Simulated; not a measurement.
# The ZnS/CdS superlattice along [001]: levels across the interface, part 3 of 3

Wanted: how the levels line up in the ZnS/CdS superlattice along [001]. Spin–orbit coupling is left out of the bands throughout.

DFT, LDA, plane-wave PAW, scalar-relativistic; PAW set soft_1.

So far: The structure; Relaxing the atoms; Bands by layer.

**3. Bands by layer (continued)**

Shapes are the site's partial DOS without matrix elements, which overweights lines from ligand s bands. Emission peaks, by row:

| line | energy (eV) | height (%) |
| --- | --- | --- |
| Zn L-alpha | -6.236 | 100 |
| S K-beta | -7.636 | 12.57 |
| S K-beta | -6.386 | 16.93 |
| S K-beta | -4.236 | 42.74 |
| S K-beta | -1.636 | 100 |
| S K-beta, E along x | -7.636 | 12.53 |
| S K-beta, E along x | -6.436 | 18.14 |
| S K-beta, E along x | -4.236 | 42.47 |
| S K-beta, E along x | -1.636 | 99.92 |
| S K-beta, E along y | -7.636 | 12.53 |
| S K-beta, E along y | -6.436 | 18.14 |
| S K-beta, E along y | -4.236 | 42.47 |
| S K-beta, E along y | -1.636 | 99.92 |
| S K-beta, E along z | -7.636 | 12.65 |
| S K-beta, E along z | -6.336 | 14.6 |
| S K-beta, E along z | -4.286 | 43.32 |
| S K-beta, E along z | -1.586 | 100.2 |
| S L2,3 | -12.19 | 100 |

Recipe: projected DOS times atomic cross section and asymmetry factor (linear light, 0° from the polarisation), occupied states only, Fermi edge at 77 K, a Lorentzian width of 0.05 eV growing by 0.05 eV per eV of binding energy, and a resolution of 0.1 eV. Curves are cut 10 eV under the photon energy, above any shell that the free atom's threshold puts out of reach, or at the lower edge of the window: 11 eV at 21.2 eV, 14.9 eV at 60 eV, 14.9 eV at 1486.7 eV and 14.9 eV at 5414.7 eV. A star in tables and legends marks shells that hold the states left over by the projection (1.1 % of the filled ones), a stand-in for orbitals that the files don't project on. Matrix elements of the solid and inelastic losses aren't modelled, nor non-dipole terms, which matter above 3 keV.

How the area divides among the shells (%):

```
shell  21.2 eV  60 eV  1486.7 eV  5414.7 eV
Zn 4s      0.1    0.2        0.9        3.7
Zn 3d      8.9   19.1       22.2        7.4
 S 3s      0.0    3.7       11.0       29.1
 S 3p     71.8    6.6        5.7        3.4
Cd 5s      0.0    0.1        0.9        4.5
Cd 4d     18.9   70.3       59.3       51.5
```

Regions along c: ZnS middle from 2.4 to 6.3 Å, CdS middle from 13.1 to 17.1 Å.

The largest force component on a free atom is 0.002 eV/Å, so the atoms are at rest for these settings too.

**4. An end member: ZnS**

System of this step: ZnS. Symmetry: I-4m2, No. 119, tetragonal system. Conventional cell: a = 3.973 Å, b = 3.973 Å, c = 5.168 Å, α = 90.00°, β = 90.00°, γ = 90.00°. Nearest to Zn lie 4 S at 2.37 Å. Nearest to S lie 4 Zn at 2.37 Å. Farther neighbours and most contacts between anions are not listed.

The pure end member fixes one end of the scale.

File input.yaml:

```yaml
crystal:
  lattice:
    - [3.9728794501, 0.0, 0.0]
    - [0.0, 3.9728794501, 0.0]
    - [0.0, 0.0, 5.16805]
  atoms:
    - { symbol: Zn, position: [0.0, 0.0, 0.0] }
    - { symbol: S, position: [0.5, 0.0, 0.25] }
    - { symbol: Zn, position: [0.5, 0.5, 0.5] }
    - { symbol: S, position: [0.0, 0.5, 0.75] }
kpoints:
  mp_grid: { grid: [8, 8, 6] }
scf:
  occupations: { method: fermi_dirac, width: 0.02 }
  n_extra_bands: 8
hamiltonian:
  xc: lda
  pseudopotentials: { kind: paw, paw: { folder: soft_1 }, xc_functional: pbe }
output:
  forces: true
  stress: true
  write_potential: true
  volumetric_format: []
  dos:
    projected: true
    de: 0.05
    e_range: [-30, 12]
    nscf_kmesh: { grid: [12, 12, 10] }
```

Launch:

```
$ dft run input.yaml --threads 4 --pin off --max-ram 11264MiB --backend cpu --events-out ev --progress --plain --runs-dir out
```

Numbers of over 12 decimals in the logs are rounded to 6 here.

The log of the run:

```text
[...]
Crystal: 4 atoms, lattice volume = 81.571 Å³
Basis set: ecut = 420 eV, 1609 PW (Γ)
Bands: 26, of which v1, the nominal top of the filled ones, is band 18 counted from 1 (17 counted from 0)
Symmetry: 16 space group operations
[...]
k-points: 60 of 384 (time reversal used)
[...]
SCF iter   1: F=—  HF=-8234.874335 eV  |F-HF|=—  |Δ(HF+E_count)|=         —  Δρ=3.81e-2  dr2=6.74e-1  ethr=3.10e-3  ⟨swp⟩=7.5  Hψ=9071  notcnv=0
[...]
SCF iter   8: F=-8234.670930 eV  HF=-8234.670930 eV  |F-HF|=4.53e-9  |Δ(HF+E_count)|=   7.37e-7  Δρ=1.16e-5  dr2=5.58e-8  ethr=2.78e-10  ⟨swp⟩=13.5  Hψ=12977  notcnv=0
SCF 1 converged in 8 iterations: F = -8234.670930 eV  dr2 = 5.58e-8
[...]
SCF converged after 8 iterations
Free energy (F): -8234.670930 eV
[...]
Internal energy: -8234.670930 eV  (E = F + TS)
E sigma→0 (E₀):  -8234.670930 eV
Fermi energy:    5.987528 eV
[...]
--- Stress (GPa, compression-positive) ---
       -7.875934       0.000000       0.000000
        0.000000      -7.875934      -0.000000
       -0.000000      -0.000000      -4.369770
  P = ⅓ Tr σ = -6.7072 GPa (-67.072 kbar)
--- Band table (eV; the first three rows and the last of 60) ---
  k-point 0: bands = [... 14 lower, 2.6692, 4.9759, 4.9759, 5.2243, 6.7507, 8.0988, 8.4144, 11.3452, ... 4 higher]
  k-point 1: bands = [... 14 lower, 2.8011, 4.5575, 4.7780, 4.7780, 7.5000, 8.1901, 8.6482, 10.8976, ... 4 higher]
  k-point 2: bands = [... 14 lower, 3.1687, 3.5716, 4.2882, 4.2882, 8.5277, 8.6112, 9.1513, 10.0277, ... 4 higher]
  k-point 59: bands = [... 14 lower, 2.3897, 2.3897, 2.4821, 2.4821, 10.9543, 10.9543, 11.0952, 11.0952, ... 4 higher]
```

The job ended after 4.9 s (4 threads of Intel Xeon 6975P-C (Granite Rapids), shared host; peak memory 0.52 GiB; 19 s of CPU time).

This step gave:

- free energy: -8234.6709 eV
- Fermi energy: 5.988 eV
- symmetry operations: 16
- pressure: -6.707 GPa
- gap on the k-mesh: 1.526 eV
- share of occupied states in no projected shell: 0.0108 of the occupied states in the window

From the valence-band maximum. The planar mean, electrostatic potential by z:

z (Å), planar mean, electrostatic potential (eV) and a bar from the least value:
```
     0.00      -4.49 
     0.14      -4.23 ###
     0.29      -3.53 ############
     0.57      -2.12 #############################
     0.72      -2.01 ##############################
     0.86      -2.19 ############################
     1.00      -2.45 #########################
     1.15      -2.69 ######################
     1.44      -2.69 ######################
     1.58      -2.45 #########################
     1.72      -2.19 ############################
     1.87      -2.01 ##############################
     2.01      -2.12 #############################
     2.30      -3.53 ############
     2.44      -4.23 ###
     2.58      -4.49 
     2.73      -4.23 ###
     3.01      -2.69 ######################
     3.16      -2.12 #############################
     3.30      -2.01 ##############################
     3.45      -2.19 ############################
     3.59      -2.45 #########################
     3.88      -2.76 #####################
     4.02      -2.69 ######################
     4.16      -2.45 #########################
     4.31      -2.19 ############################
     4.45      -2.01 ##############################
     4.74      -2.69 ######################
     4.88      -3.53 ############
     5.02      -4.23 ###
```

The spectra weight each projected shell by its atomic cross section (Dirac–Hartree–Slater) and angular factor, for linear light with the analyser at 0° from the polarisation. Broadening, on top of any smearing of the DOS itself: a Gaussian of 0.45 eV and a Lorentzian of 0.2 eV plus 0.05 times the binding energy (full widths), Fermi edge at 300 K. Curves are cut 10 eV under the photon energy, above any shell that the free atom's threshold puts out of reach, or at the lower edge of the window: 10.9 eV at 21.2 eV, 14.5 eV at 60 eV, 14.5 eV at 100 eV, 14.5 eV at 1486.7 eV and 14.5 eV at 9251.7 eV. Dipole terms alone, which is rough above 3 keV; no background, satellites or final-state effects.

How the area divides among the shells (%):

```
shell  21.2 eV  60 eV  100 eV  1486.7 eV  9251.7 eV
Zn 4s      0.1    0.6     0.4        2.9       20.0
Zn 3d     19.7   78.3    83.9       70.4       12.9
 S 3s      0.0    7.6     4.4       17.5       63.0
 S 3p     79.9   13.5    11.3        9.0        3.9
```

Cross sections used, in Mb an electron:

```csv
shell,21.2 eV,60 eV,100 eV,1486.7 eV,9251.7 eV
Zn 4s,0.018,0.040,0.026,4.0e-4,7.9e-6
Zn 3d,0.39,0.93,0.78,0.0011,8.4e-7
S 3s,-,0.19,0.12,9.8e-4,1.0e-5
S 3p,1.1,0.18,0.13,2.5e-4,5.0e-7
```

**5. An end member: CdS**

System of this step: CdS. The structure is tetragonal, space group I-4m2 (No. 119). Conventional cell: a = 3.973 Å, b = 3.973 Å, c = 6.069 Å, α = 90.00°, β = 90.00°, γ = 90.00°. Cd has 4 S at 2.50 Å nearest. Nearest to S lie 4 Cd at 2.50 Å. Farther neighbours and most contacts between anions are not listed.

The pure end member fixes one end of the scale.

input.yaml, the sections that differ from step 4:

```yaml
crystal:
  lattice:
    - [3.9728794501, 0.0, 0.0]
    - [0.0, 3.9728794501, 0.0]
    - [0.0, 0.0, 6.06895]
  atoms:
    - { symbol: Cd, position: [0.0, 0.0, 0.0] }
    - { symbol: S, position: [0.5, 0.0, 0.25] }
    - { symbol: Cd, position: [0.5, 0.5, 0.5] }
    - { symbol: S, position: [0.0, 0.5, 0.75] }
output:
  forces: true
  stress: true
  write_potential: true
  volumetric_format: []
  dos:
    projected: true
    de: 0.05
    e_range: [-30, 12]
    nscf_kmesh: { grid: [12, 12, 8] }
# kpoints, scf, hamiltonian: as in step 4
```

The log of the run:

```text
[...]
Crystal: 4 atoms, lattice volume = 95.791 Å³
Basis set: ecut = 420 eV, 1869 PW (Γ)
Bands: 34, of which v1, the nominal top of the filled ones, is band 26 counted from 1 (25 counted from 0)
Symmetry: 16 space group operations
[...]
k-points: 60 of 384 (time reversal used)
[...]
SCF iter   1: F=—  HF=-17977.505744 eV  |F-HF|=—  |Δ(HF+E_count)|=         —  Δρ=2.34e-2  dr2=4.50e-1  ethr=3.10e-3  ⟨swp⟩=7.3  Hψ=9321  notcnv=0
[...]
SCF iter   8: F=-17977.376077 eV  HF=-17977.376077 eV  |F-HF|=1.16e-9  |Δ(HF+E_count)|=   1.80e-8  Δρ=1.35e-6  dr2=2.76e-9  ethr=1.23e-10  ⟨swp⟩=6.4  Hψ=12073  notcnv=0
SCF 1 converged in 8 iterations: F = -17977.376077 eV  dr2 = 2.76e-9
[...]
SCF converged after 8 iterations
Free energy (F): -17977.376077 eV
[...]
Internal energy: -17977.376077 eV  (E = F + TS)
E sigma→0 (E₀):  -17977.376077 eV
Fermi energy:    7.647640 eV
[...]
--- Stress (GPa, compression-positive) ---
        0.171103       0.000000      -0.000000
        0.000000       0.171103      -0.000000
       -0.000000      -0.000000      -1.737511
  P = ⅓ Tr σ = -0.4651 GPa (-4.651 kbar)
--- Band table (eV; the first three rows and the last of 60) ---
  k-point 0: bands = [... 22 lower, 5.3218, 6.9356, 7.2193, 7.2193, 8.0566, 10.6196, 11.7671, 13.4805, ... 4 higher]
  k-point 1: bands = [... 22 lower, 5.4305, 6.3186, 7.0609, 7.0609, 8.6993, 10.6810, 11.7804, 13.1853, ... 4 higher]
  k-point 2: bands = [... 22 lower, 5.7354, 5.7354, 6.6629, 6.6629, 9.6670, 10.7700, 11.8037, 12.5729, ... 4 higher]
  k-point 59: bands = [... 22 lower, 4.6991, 4.6991, 4.7199, 4.7199, 12.1641, 12.1641, 12.2924, 12.2924, ... 4 higher]
```

The job ended after 6.4 s (4 threads; peak memory 0.57 GiB; 24 s of CPU time).

This step gave:

| Item | Value |
| --- | --- |
| free energy | -17977.3761 eV |
| Fermi energy | 7.648 eV |
| pressure | -0.4651 GPa |
| gap on the k-mesh | 0.8373 eV |
| share of occupied states in no projected shell | 0.0114 of the occupied states in the window |

From the valence-band maximum. The planar mean, electrostatic potential by z:

| z (Å) | planar mean, electrostatic potential (eV) |
| --- | --- |
| 0.00 | -2.70 |
| 0.27 | -2.20 |
| 0.40 | -1.72 |
| 0.67 | -0.835 |
| 0.81 | -0.768 |
| 1.08 | -1.59 |
| 1.21 | -2.08 |
| 1.48 | -2.42 |
| 1.62 | -2.39 |
| 1.89 | -1.86 |
| 2.02 | -1.31 |
| 2.29 | -0.753 |
| 2.43 | -1.000 |
| 2.70 | -1.97 |
| 2.83 | -2.41 |
| 3.10 | -2.67 |
| 3.24 | -2.41 |
| 3.51 | -1.46 |
| 3.64 | -1.000 |
| 3.91 | -0.878 |
| 4.05 | -1.31 |
| 4.32 | -2.24 |
| 4.45 | -2.39 |
| 4.72 | -2.34 |
| 4.86 | -2.08 |
| 5.12 | -1.07 |
| 5.26 | -0.768 |
| 5.53 | -1.22 |
| 5.66 | -1.72 |
| 5.93 | -2.57 |

Recipe: projected DOS times atomic cross section and asymmetry factor (unpolarised light, 60° from the beam), occupied states only, Fermi edge at 300 K, a Lorentzian width of 0.05 eV growing by 0 eV per eV of binding energy, and a resolution of 0.45 eV. Curves are cut 10 eV under the photon energy, above any shell that the free atom's threshold puts out of reach, or at the lower edge of the window: 11.1 eV at 21.2 eV, 14.2 eV at 40.8 eV, 14.2 eV at 400 eV, 14.2 eV at 1486.7 eV and 14.2 eV at 9251.7 eV. Matrix elements of the solid and inelastic losses aren't modelled, nor non-dipole terms, which matter above 3 keV.

Share of each shell in the spectrum's area (%), by photon energy:

```csv
shell,21.2 eV,40.8 eV,400 eV,1486.7 eV,9251.7 eV
Cd 5s,0.0,0.1,0.5,1.0,9.1
Cd 4d,60.1,96.9,84.7,87.9,66.4
S 3s,0.0,1.2,5.1,6.5,21.4
S 3p,39.7,1.9,9.6,4.5,2.7
```

Cross sections used, in Mb an electron:

```csv
shell,21.2 eV,40.8 eV,400 eV,1486.7 eV,9251.7 eV
Cd 5s,0.0084,0.029,0.0032,3.6e-4,1.0e-5
Cd 4d,0.96,3.6,0.043,0.0026,6.4e-6
S 3s,-,0.21,0.013,9.8e-4,1.0e-5
S 3p,1.1,0.14,0.0092,2.5e-4,5.0e-7
```

**6. Results**

What this shows: No offset is given: the bulk runs kept a spacing along [001] that differs by 5.9 % from that of the relaxed layers, so they aren't the layers' strain state. A full set of core levels wasn't obtained in this session. At 21.2 eV the valence spectrum has its highest listed peaks within 10.6 eV at 1.2 eV (S 3p), 1.6 eV (S 3p), 4.3 eV (S 3p), 6.4 eV (Zn 3d) and 7.6 eV (Cd 4d). At 1486.7 eV the valence spectrum has its highest listed peaks within 13 eV at 6.2 eV (Zn 3d) and 7.5 eV (Cd 4d). The shell named is the one with most of the intensity, cross sections included, not always the one with most states there. In the main run, from 1486.7 eV towards hard X-rays the S 3s share grows by 18 points, as its cross section falls more slowly with photon energy than those of the shells it gains on. Semilocal functionals put filled localised shells such as Zn 3d too near the top of the filled states. Spin–orbit coupling is left out, which matters for the heavy atoms here.

[Logs are printed without paths, hosts, clocks, repeated set-up lines and the standing remarks that a program may print on its own settings, such as how far it seeks lower states.]

[Hosts, paths, dates, database ids (printed as entryN), source tags and the programs' standing remarks are cut or masked in the printed files.]

[Maps of the electrostatic potential energy from the program leave out the sawtooth potential of an applied field or a dipole correction, so their vacuum need not be flat; work functions include it.]
